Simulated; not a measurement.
**InTe (Fm-3m): phonons along a line and the smearing**

Does InTe (Fm-3m) have a Kohn anomaly or a soft branch that a wide smearing hides?

Method: DFT PBEsol, scalar-relativistic, plane waves, PAW.

### Step 1. Set-up

The structure is cubic, space group Fm-3m (No. 225). The conventional cell has a = 6.160 Å, b = 6.160 Å, c = 6.160 Å, α = 90.00°, β = 90.00°, γ = 90.00°. Nearest to In lie 6 Te at 3.08 Å. Nearest to Te lie 6 In at 3.08 Å. Farther neighbours and most contacts between anions are not listed.

Structure file:

```cif
data_structure
_symmetry_space_group_name_H-M 'P 1'
_symmetry_Int_Tables_number 1
_cell_length_a 4.3558
_cell_length_b 4.3558
_cell_length_c 4.3558
_cell_angle_alpha 60.000
_cell_angle_beta 60.000
_cell_angle_gamma 60.000
_cell_volume 58.44
loop_
_atom_site_label
_atom_site_type_symbol
_atom_site_fract_x
_atom_site_fract_y
_atom_site_fract_z
_atom_site_occupancy
In1 In 0.00000 0.00000 0.00000 1
Te2 Te 0.50000 0.50000 0.50000 1
```

### Step 2. Relaxing cell and atoms

Lattice constant and positions set the bands and the force constants, so the cell is relaxed first.

Contents of input.yaml:

```yaml
crystal:
  lattice:
    - [0.0, 3.08, 3.08]
    - [3.08, 0.0, 3.08]
    - [3.08, 3.08, 0.0]
  atoms:
    - { symbol: In, position: [0.0, 0.0, 0.0] }
    - { symbol: Te, position: [0.5, 0.5, 0.5] }
kpoints:
  mp_grid: { grid: [8, 8, 8] }
hamiltonian:
  xc: pbesol
scf:
  occupations: { method: gaussian, width: 0.1 }
output:
  forces: true
  stress: true
  eigenvalues: true
relax:
  adjacent_minimum: "off"
  f_tol: 0.005
  max_steps: 80
  cell: { stress_tol: 0.05 }
```

Started as:

```sh
dft run input.yaml --threads 4 --pin off --max-ram 8192MiB --backend cpu --events-out ev --progress --plain --runs-dir out
```

Numbers of over 12 decimals in the logs are rounded to 6 here.

Output:

```text
[the first part of the log is left out]
  E_xc         = -337.450552
  E_vxc        = -204.702658  (∫ρ·V_xc dr)
  E_paw        = -8667.218462  (= ΣΔE_a)
  E_vpaw       = -680.546114  (= ΣTr[D̂ρ^β])
  E_aug_tail   = -0.000125  (compensation charges beyond the density's cutoff)
  E_ewald      = -2804.544980
  E_core_change = 0.610718  (= ΣΔE_core)
  E_smearing   = -0.007092  (= −TS)
  E_closure    = 0.000000  (closes the sum)
  Σ components = -12427.483940   (vs F -12427.483940, Δ=0.00e0)
--- Forces (eV/Å), atoms counted from 1 ---
  atom   1  In    -0.00000000     0.00000000     0.00000000
  atom   2  Te     0.00000000     0.00000000    -0.00000000
  max |Σ_I F_I| component: 5.72e-30 eV/Å
--- Stress (GPa, compression-positive) ---
       -0.000418      -0.000000       0.000000
       -0.000000      -0.000418       0.000000
        0.000000      -0.000000      -0.000418
  P = ⅓ Tr σ = -0.0004 GPa (-0.004 kbar)
--- Band table (eV; the first three rows and the last of 29) ---
  k-point 0: bands = ["-27.2600", "-27.2600", "-27.2564", "-27.2564", "-27.2564", "-4.9261", "-4.9261", "-4.9026", "-4.9026", "-4.9026", "-2.9216", "7.4209", "8.0879", "8.0879", "8.0879", "14.9842", "14.9842", "14.9842", "15.2439"]
  k-point 1: bands = ["-27.2600", "-27.2600", "-27.2563", "-27.2562", "-27.2562", "-4.9304", "-4.9304", "-4.9027", "-4.8992", "-4.8992", "-2.7929", "6.0436", "8.1079", "8.1079", "9.2790", "13.9359", "14.0850", "14.0850", "15.3130"]
  k-point 2: bands = ["-27.2599", "-27.2599", "-27.2561", "-27.2559", "-27.2559", "-4.9422", "-4.9422", "-4.9032", "-4.8896", "-4.8896", "-2.4378", "4.4608", "8.1763", "8.1763", "10.2514", "12.8305", "12.8647", "12.8647", "15.6591"]
  k-point 28: bands = ["-27.2602", "-27.2594", "-27.2558", "-27.2558", "-27.2547", "-5.0705", "-4.9356", "-4.8926", "-4.8926", "-4.8599", "-1.1480", "4.1976", "5.2635", "5.2635", "10.0325", "12.2520", "14.9635", "14.9635", "17.8013"]
--- Relaxed structure (3 steps of the walk, 3 accepted, 1 SCFs on fresh bases) ---
  F+E_penalty+E_count = -12427.48393963 eV   max|allowed force component| = 3.221e-30 eV/Å   (the final SCF, on the basis selected at the relaxed cell)
  cell:  # Å, volume = 58.6112 Å³
    - [0, 3.083071, 3.083071]
    - [3.083071, 0, 3.083071]
    - [3.083071, 3.083071, 0]
  atoms:
    - { symbol: In, position: [0, 0, 0] }
    - { symbol: Te, position: [0.5, 0.5, 0.5] }
```

It took 2.3 s on 4 threads of Arm Neoverse V1, shared host; peak memory 0.38 GiB.

Little changed from the start: no atom moved by 0.005 Å and no cell edge by 0.1 %.

This step gave:

```
pressure          : -4.18e-4 GPa
volume per atom   : 29.31 Å³
metallic on mesh  : yes
gap on the k-mesh : 0 eV
```

The largest force is now zero by symmetry and the largest stress component 4.2e-4 GPa, small enough for phonons.

### Step 3. Wavevectors along a line: Fermi–Dirac smearing of 0.1 eV

The smearing blurs the Fermi surface that screens the phonons; a Fermi–Dirac width is an electronic temperature.

Contents of input.yaml:

```yaml
crystal:
  lattice:
    - [0.0, 3.0830705597, 3.0830705597]
    - [3.0830705597, 0.0, 3.0830705597]
    - [3.0830705597, 3.0830705597, 0.0]
  atoms:
    - { symbol: In, position: [0.0, 0.0, 0.0] }
    - { symbol: Te, position: [0.5, 0.5, 0.5] }
kpoints:
  mp_grid: { grid: [16, 16, 16] }
hamiltonian:
  xc: pbesol
scf:
  occupations: { method: fermi_dirac, width: 0.1 }
output:
  eigenvalues: true
phonons:
  method: dfpt
  qpoints:
    - [0, 0, 0]
    - [0.0625, 0.0, 0.0625]
    - [0.1875, 0.0, 0.1875]
    - [0.3125, 0.0, 0.3125]
    - [0.4375, 0.0, 0.4375]
```

Output:

```text
[...]
Crystal: 2 atoms, lattice volume = 58.611 Å³
Basis set: ecut = 420 eV, 1139 PW (Γ), exchange–correlation on 60×60×60 points (8 copies of the dense FFT grid, shifted against one another)
Bands: 19, of which v1, the nominal top of the filled ones, is band 15 counted from 1 (14 counted from 0)
Symmetry: 48 space group operations
k-points: 145 of 4096
[...]
SCF iter   1: F=—  HF=-12427.513207 eV  |F-HF|=—  |Δ(HF+E_count)|=         —  Δρ=2.89e-3  dr2=6.17e-3  ethr=1.77e-3  ⟨swp⟩=5.9  Hψ=14003  notcnv=0
[...]
SCF iter  10: F=-12427.509017 eV  HF=-12427.509017 eV  |F-HF|=0.00e0  |Δ(HF+E_count)|=  2.55e-11  Δρ=4.54e-8  dr2=1.06e-12  ethr=1.00e-12  ⟨swp⟩=6.1  Hψ=11964  notcnv=0
SCF 1 converged in 10 iterations: F = -12427.509017 eV  dr2 = 1.06e-12
[...]
NSCF: frozen V_eff on 145 k-points
[...]
DFPT response loops at q = (0, 0, 0) (fractional): preconditioner auto → Kerker (q_TF=auto, 2.426 Å⁻¹) (partly filled bands, converged f_vac=0.004); β = 1.00, the filter's whole step (`scf.mixing.beta` (0.50) is not read by the response loops under this deck's `scf.mixing.preconditioner`; to damp them name `kerker` or `kerker_dos`, under which they read `scf.mixing.beta`, and type it under 1.00, their step now; both keys bind the ground state too); Broyden in place of MSR1
[...]
SCF converged after 10 iterations
Free energy (F): -12427.509017 eV
[...]
Internal energy: -12427.477962 eV  (E = F + TS)
E sigma→0 (E₀):  -12427.493490 eV
Entropy (-TS):   -0.031056 eV (-15.528 meV/atom)
Fermi energy:    9.698118 eV
[...]
--- Band table (eV; the first three rows and the last of 145) ---
  k-point 0: bands = [... 11 lower, 7.4197, 8.0841, 8.0841, 8.0841, 14.9844, 14.9844, 14.9844, 15.2430]
  k-point 1: bands = [... 11 lower, 6.8541, 8.0889, 8.0889, 8.6048, 14.5551, 14.6720, 14.6720, 15.3357]
  k-point 2: bands = [... 11 lower, 6.0416, 8.1041, 8.1041, 9.2763, 13.9352, 14.0849, 14.0849, 15.3125]
  k-point 144: bands = [... 11 lower, 4.1976, 5.2612, 5.2612, 10.0297, 12.2520, 14.9614, 14.9614, 17.8004]
--- Phonons (Γ-DFPT): 2 representative perturbations + reference (Σ response iterations 6) ---
  ASR residual: 2.089e-5 → 0.000e0 eV/Å²; symmetrization residual: 3.419e-6 eV/Å²
  ASR residual per site (eV/Å²): 2.09e-5 9.43e-6
  Γ frequencies (cm⁻¹): 0.00 0.00 0.00 87.98 87.98 87.98
  non-analytic LO–TO correction: not included (Born effective charges unavailable; polar crystals: no LO–TO splitting at Γ)
--- Phonons (arbitrary-q DFPT): 5 explicit q-points ---
  q = [0, 0, 0] (of the zone-centre solve; hermiticity 3.98e-6, symmetrization 6.78e-12): -0.00 0.00 0.00 87.98 87.98 87.98
  q = [0.0625, 0, 0.0625] (4 solved perturbations in 3616 linear systems a pass and spin channel, the states on 1160 of 4096 k-point pairs; hermiticity 3.11e-6, symmetrization 1.11e-10): 8.54 8.54 21.54 87.83 87.83 87.95
[...]
sum rule: each row above includes the acoustic sum rule's correction from the zone centre's row sums; it moved no ω² by more than (0.22 cm⁻¹)²
```

The job ended after 6.6 min (4 threads; peak memory 3.2 GiB; 26 min of CPU time).

Each wavevector solved by linear response. Frequency against |q| along the line:

| \|q\| along the line (Å⁻¹) | mode 1 = mode 2 (cm⁻¹) | mode 3 (cm⁻¹) | mode 4 = mode 5 (cm⁻¹) | mode 6 (cm⁻¹) |
| --- | --- | --- | --- | --- |
| 0.000 | 0 | 0 | 88.0 | 88.0 |
| 0.127 | 8.54 | 21.5 | 87.8 | 88.0 |
| 0.382 | 24.5 | 72.1 | 90.5 | 104 |
| 0.637 | 32.2 | 84.8 | 97 | 106 |
| 0.892 | 32.4 | 52.9 | 101 | 114 |

### Step 4. Wavevectors along a line: Fermi–Dirac smearing of 0.25 eV

Each wavevector is solved by itself, so no interpolation smooths a dip of the branch.

input.yaml: that of step 3 with these lines changed.

```diff
@@ -13,3 +13,3 @@
 scf:
-  occupations: { method: fermi_dirac, width: 0.1 }
+  occupations: { method: fermi_dirac, width: 0.25 }
 output:
```

Wider smearing eases the sum over k-points of a metal but moves the result away from its zero-temperature value.

Output:

```text
band count auto-derived: 20 (N_el = 29.0; filled up to band 15; 19 by the electrons, moments and atoms)
[...]
Crystal: 2 atoms, lattice volume = 58.611 Å³
Basis set: ecut = 420 eV, 1139 PW (Γ), exchange–correlation on 60×60×60 points (8 copies of the dense FFT grid, shifted against one another)
Bands: 20, of which v1, the nominal top of the filled ones, is band 15 counted from 1 (14 counted from 0)
Symmetry: 48 space group operations
k-points: 145 of 4096
[...]
SCF iter   1: F=—  HF=-12427.585935 eV  |F-HF|=—  |Δ(HF+E_count)|=         —  Δρ=2.82e-3  dr2=5.76e-3  ethr=1.77e-3  ⟨swp⟩=5.7  Hψ=14068  notcnv=0
[...]
SCF iter  10: F=-12427.581970 eV  HF=-12427.581970 eV  |F-HF|=0.00e0  |Δ(HF+E_count)|=  2.36e-11  Δρ=5.50e-8  dr2=1.57e-12  ethr=1.00e-12  ⟨swp⟩=6.2  Hψ=12581  notcnv=0
SCF 1 converged in 10 iterations: F = -12427.581970 eV  dr2 = 1.57e-12
[...]
WARN: eigensolver did not converge in 7 slots of this pass, the one above among them; of largest residual over every band (k=59): 1 band(s) unlocked (lowest unlocked band 19, counted from 0; max residual 4.44e-5 eV among the unlocked bands, 4.44e-5 eV over every band); of lowest unlocked band (k=59): band 19
[...]
SCF converged after 10 iterations
Free energy (F): -12427.581970 eV
[...]
Internal energy: -12427.417615 eV  (E = F + TS)
E sigma→0 (E₀):  -12427.499793 eV
Entropy (-TS):   -0.164355 eV (-82.178 meV/atom)
Fermi energy:    9.640550 eV
[...]
--- Band table (eV; the first three rows and the last of 145) ---
  k-point 0: bands = [... 11 lower, 7.4206, 8.0856, 8.0856, 8.0856, 14.9847, 14.9847, 14.9847, 15.2434, ... 1 higher]
  k-point 1: bands = [... 11 lower, 6.8551, 8.0904, 8.0904, 8.6062, 14.5554, 14.6723, 14.6723, 15.3359, ... 1 higher]
  k-point 2: bands = [... 11 lower, 6.0427, 8.1056, 8.1056, 9.2776, 13.9355, 14.0852, 14.0852, 15.3125, ... 1 higher]
  k-point 144: bands = [... 11 lower, 4.1979, 5.2620, 5.2620, 10.0310, 12.2523, 14.9619, 14.9619, 17.8010, ... 1 higher]
[...]
ASR residual: 7.746e-5 → 0.000e0 eV/Å²; symmetrization residual: 2.140e-6 eV/Å²
  ASR residual per site (eV/Å²): 3.45e-5 7.75e-5
  Γ frequencies (cm⁻¹): 0.00 0.00 0.00 86.39 86.39 86.39
[...]
--- Phonons (arbitrary-q DFPT): 5 explicit q-points ---
[...]
```

The job ended after 6.7 min (4 threads; peak memory 3.2 GiB).

Each wavevector solved by linear response. Table of frequency by |q| along the line:

| \|q\| along the line (Å⁻¹) | mode 1 = mode 2 (cm⁻¹) | mode 3 (cm⁻¹) | mode 4 = mode 5 (cm⁻¹) | mode 6 (cm⁻¹) |
| --- | --- | --- | --- | --- |
| 0.000 | 0 | 0 | 86.4 | 86.4 |
| 0.127 | 8.77 | 23.5 | 86.5 | 88.8 |
| 0.382 | 24.1 | 71.3 | 89.9 | 103 |
| 0.637 | 31.6 | 84.5 | 96.9 | 105 |
| 0.892 | 32.7 | 52.4 | 101 | 116 |

Against step 3 (now smearing width 0.25 eV), the free energy moves by -36.5 meV an atom.

### Step 5. Wavevectors along a line: Fermi–Dirac smearing of 0.04 eV

The smearing blurs the Fermi surface that screens the phonons; a Fermi–Dirac width is an electronic temperature.

input.yaml: that of step 4 with these lines changed.

```diff
@@ -13,3 +13,3 @@
 scf:
-  occupations: { method: fermi_dirac, width: 0.25 }
+  occupations: { method: fermi_dirac, width: 0.04 }
 output:
```

Narrower smearing comes nearer the zero-temperature value but asks more of the mesh.

Output:

```text
[...]
Crystal: 2 atoms, lattice volume = 58.611 Å³
Basis set: ecut = 420 eV, 1139 PW (Γ), exchange–correlation on 60×60×60 points (8 copies of the dense FFT grid, shifted against one another)
Bands: 19, of which v1, the nominal top of the filled ones, is band 15 counted from 1 (14 counted from 0)
Symmetry: 48 space group operations
k-points: 145 of 4096
[...]
SCF iter   1: F=—  HF=-12427.499335 eV  |F-HF|=—  |Δ(HF+E_count)|=         —  Δρ=2.93e-3  dr2=6.49e-3  ethr=1.77e-3  ⟨swp⟩=6.2  Hψ=14517  notcnv=0
[...]
SCF iter  10: F=-12427.495034 eV  HF=-12427.495034 eV  |F-HF|=3.64e-12  |Δ(HF+E_count)|=  1.82e-11  Δρ=4.83e-8  dr2=1.18e-12  ethr=1.00e-12  ⟨swp⟩=6.1  Hψ=11742  notcnv=0
SCF 1 converged in 10 iterations: F = -12427.495034 eV  dr2 = 1.18e-12
[...]
SCF converged after 10 iterations
Free energy (F): -12427.495034 eV
[...]
Internal energy: -12427.489009 eV  (E = F + TS)
E sigma→0 (E₀):  -12427.492021 eV
Entropy (-TS):   -0.006025 eV (-3.013 meV/atom)
Fermi energy:    9.721924 eV
[...]
--- Band table (eV; the first three rows and the last of 145) ---
  k-point 0: bands = [... 11 lower, 7.4193, 8.0827, 8.0827, 8.0827, 14.9845, 14.9845, 14.9845, 15.2427]
  k-point 1: bands = [... 11 lower, 6.8534, 8.0875, 8.0875, 8.6038, 14.5549, 14.6719, 14.6719, 15.3356]
  k-point 2: bands = [... 11 lower, 6.0409, 8.1027, 8.1027, 9.2754, 13.9350, 14.0848, 14.0848, 15.3124]
  k-point 144: bands = [... 11 lower, 4.1976, 5.2604, 5.2604, 10.0286, 12.2520, 14.9607, 14.9607, 17.8000]
[...]
ASR residual: 2.575e-5 → 0.000e0 eV/Å²; symmetrization residual: 3.557e-6 eV/Å²
  ASR residual per site (eV/Å²): 2.58e-5 1.35e-7
  Γ frequencies (cm⁻¹): 0.00 0.00 0.00 88.45 88.45 88.45
[...]
--- Phonons (arbitrary-q DFPT): 5 explicit q-points ---
[...]
```

The job ended after 6.5 min (4 threads; peak memory 3.1 GiB).

Each wavevector solved by linear response. Frequency against |q| along the line:

```
|q| along the line (Å⁻¹)  mode 1 = mode 2 (cm⁻¹)  mode 3 (cm⁻¹)  mode 4 (cm⁻¹)  mode 5 (cm⁻¹)  mode 6 (cm⁻¹)
                   0.000                       0              0           88.5           88.5           88.5
                   0.127                    8.41           20.1           87.1           88.2           88.2
                   0.382                    24.5           72.0           90.4           90.4            104
                   0.637                    32.1           84.6           96.4           96.4            106
                   0.892                    31.4           52.3           99.2           99.2            112
```

Against step 3 (now smearing width 0.04 eV), the free energy moves by +7.0 meV an atom.

### Step 6. Phonons along a line: Methfessel–Paxton smearing of 0.2 eV

Each wavevector is solved by itself, so no interpolation smooths a dip of the branch.

input.yaml: that of step 5 with these lines changed.

```diff
@@ -13,3 +13,3 @@
 scf:
-  occupations: { method: fermi_dirac, width: 0.04 }
+  occupations: { method: methfessel_paxton, width: 0.2 }
 output:
```

Output:

```text
[...]
Crystal: 2 atoms, lattice volume = 58.611 Å³
Basis set: ecut = 420 eV, 1139 PW (Γ), exchange–correlation on 60×60×60 points (8 copies of the dense FFT grid, shifted against one another)
Bands: 19, of which v1, the nominal top of the filled ones, is band 15 counted from 1 (14 counted from 0)
Symmetry: 48 space group operations
k-points: 145 of 4096
[...]
SCF iter   1: F=—  HF=-12427.496952 eV  |F-HF|=—  |Δ(HF+E_count)|=         —  Δρ=2.93e-3  dr2=6.49e-3  ethr=1.77e-3  ⟨swp⟩=5.6  Hψ=13353  notcnv=0
[...]
SCF iter  10: F=-12427.492648 eV  HF=-12427.492648 eV  |F-HF|=0.00e0  |Δ(HF+E_count)|=  1.09e-11  S|Δr|=    0.00e0  Δρ=3.97e-8  dr2=8.06e-13  ethr=1.00e-12  ⟨swp⟩=6.5  Hψ=12916  notcnv=0
SCF 1 converged in 10 iterations: F = -12427.492648 eV  dr2 = 8.06e-13
[...]
SCF converged after 10 iterations
Stability not checked: this state was not tested for a lower state beside it, because cold or Methfessel-Paxton smearing, or corrected tetrahedra, fill the levels in a way that the test cannot read (fill_not_monotonic; see scf.lower_state_search)
Free energy (F): -12427.492648 eV
[...]
Internal energy: -12427.491195 eV  (E = F + TS)
E sigma→0 (E₀):  -12427.492285 eV
Entropy (-TS):   -0.001453 eV (-0.727 meV/atom)
Fermi energy:    9.727384 eV
[...]
--- Band table (eV; the first three rows and the last of 145) ---
  k-point 0: bands = [... 11 lower, 7.4193, 8.0828, 8.0828, 8.0828, 14.9845, 14.9845, 14.9845, 15.2427]
  k-point 1: bands = [... 11 lower, 6.8534, 8.0876, 8.0876, 8.6038, 14.5550, 14.6720, 14.6720, 15.3356]
  k-point 2: bands = [... 11 lower, 6.0410, 8.1027, 8.1027, 9.2755, 13.9350, 14.0849, 14.0849, 15.3124]
  k-point 144: bands = [... 11 lower, 4.1976, 5.2604, 5.2604, 10.0287, 12.2520, 14.9608, 14.9608, 17.8001]
[...]
ASR residual: 2.378e-5 → 0.000e0 eV/Å²; symmetrization residual: 3.421e-6 eV/Å²
  ASR residual per site (eV/Å²): 1.66e-5 2.38e-5
  Γ frequencies (cm⁻¹): 0.00 0.00 0.00 88.55 88.55 88.55
[...]
--- Phonons (arbitrary-q DFPT): 5 explicit q-points ---
[...]
```

Run time: 6.6 min. Hardware: 4 threads; peak memory 3.2 GiB.

Each wavevector solved by linear response. Table of frequency by |q| along the line:

```
|q| along the line (Å⁻¹)  mode 1 = mode 2 (cm⁻¹)  mode 3 (cm⁻¹)  mode 4 (cm⁻¹)  mode 5 (cm⁻¹)  mode 6 (cm⁻¹)
                   0.000                       0              0           88.5           88.5           88.5
                   0.127                    8.37           19.9           87.0           88.2           88.2
                   0.382                    24.5           72.1           90.5           90.5            104
                   0.637                    31.9           84.8           96.2           96.2            106
                   0.892                    31.2           52.8           98.9           98.9            112
```

Against step 3 (now occupations Methfessel-Paxton and smearing width 0.2 eV), the free energy moves by +8.2 meV an atom.

### Step 7. Smearing and the soft branch

The lowest frequency by |q| along the line:

```
|q| along the line (Å⁻¹)  fermi dirac 0.1 eV, k 16x16x16 (cm⁻¹)  fermi dirac 0.25 eV, k 16x16x16 (cm⁻¹)  fermi dirac 0.04 eV, k 16x16x16 (cm⁻¹)  methfessel paxton 0.2 eV, k 16x16x16 (cm⁻¹)
                   0.000                                      0                                       0                                       0                                            0
                   0.127                                   8.54                                    8.77                                    8.41                                         8.37
                   0.382                                   24.5                                    24.1                                    24.5                                         24.5
                   0.637                                   32.2                                    31.6                                    32.1                                         31.9
                   0.892                                   32.4                                    32.7                                    31.4                                         31.2
```

### Step 8. Summary of results

* phonon run of the rows without a label of their own: PBEsol, k 16×16×16
* lowest branch at the last solved point, Fermi–Dirac 0.1 eV: 32.4 cm⁻¹ at |q| = 0.892 Å⁻¹
* lowest branch at the last solved point, Fermi–Dirac 0.25 eV: 32.7 cm⁻¹ at |q| = 0.892 Å⁻¹
* lowest branch at the last solved point, Fermi–Dirac 0.04 eV: 31.4 cm⁻¹ at |q| = 0.892 Å⁻¹
* lowest branch at the last solved point, Methfessel–Paxton 0.2 eV: 31.2 cm⁻¹ at |q| = 0.892 Å⁻¹

**Reading.** No branch softens by more than 4 % of the top frequency as the smearing narrows, so no anomaly that hangs on the smearing shows at these points. The line holds 5 wavevectors, so a narrow dip between them would be missed. Between Fermi–Dirac 0.25 eV and Fermi–Dirac 0.04 eV the largest change, with modes counted by rank of frequency, is in mode 6 at |q| = 0.892 Å⁻¹, from 116 to 112 cm⁻¹. Where branches cross, a count by rank can hide a softening. At the narrowest width the k mesh may not resolve the Fermi surface, so part of the change can be mesh noise.

[Logs are printed without paths, hosts, clocks, repeated set-up lines and the standing remarks that a program may print on its own settings, such as how far it seeks lower states.]

[Hosts, paths, dates, database ids (printed as entryN), source tags and the programs' standing remarks are cut or masked in the printed files.]
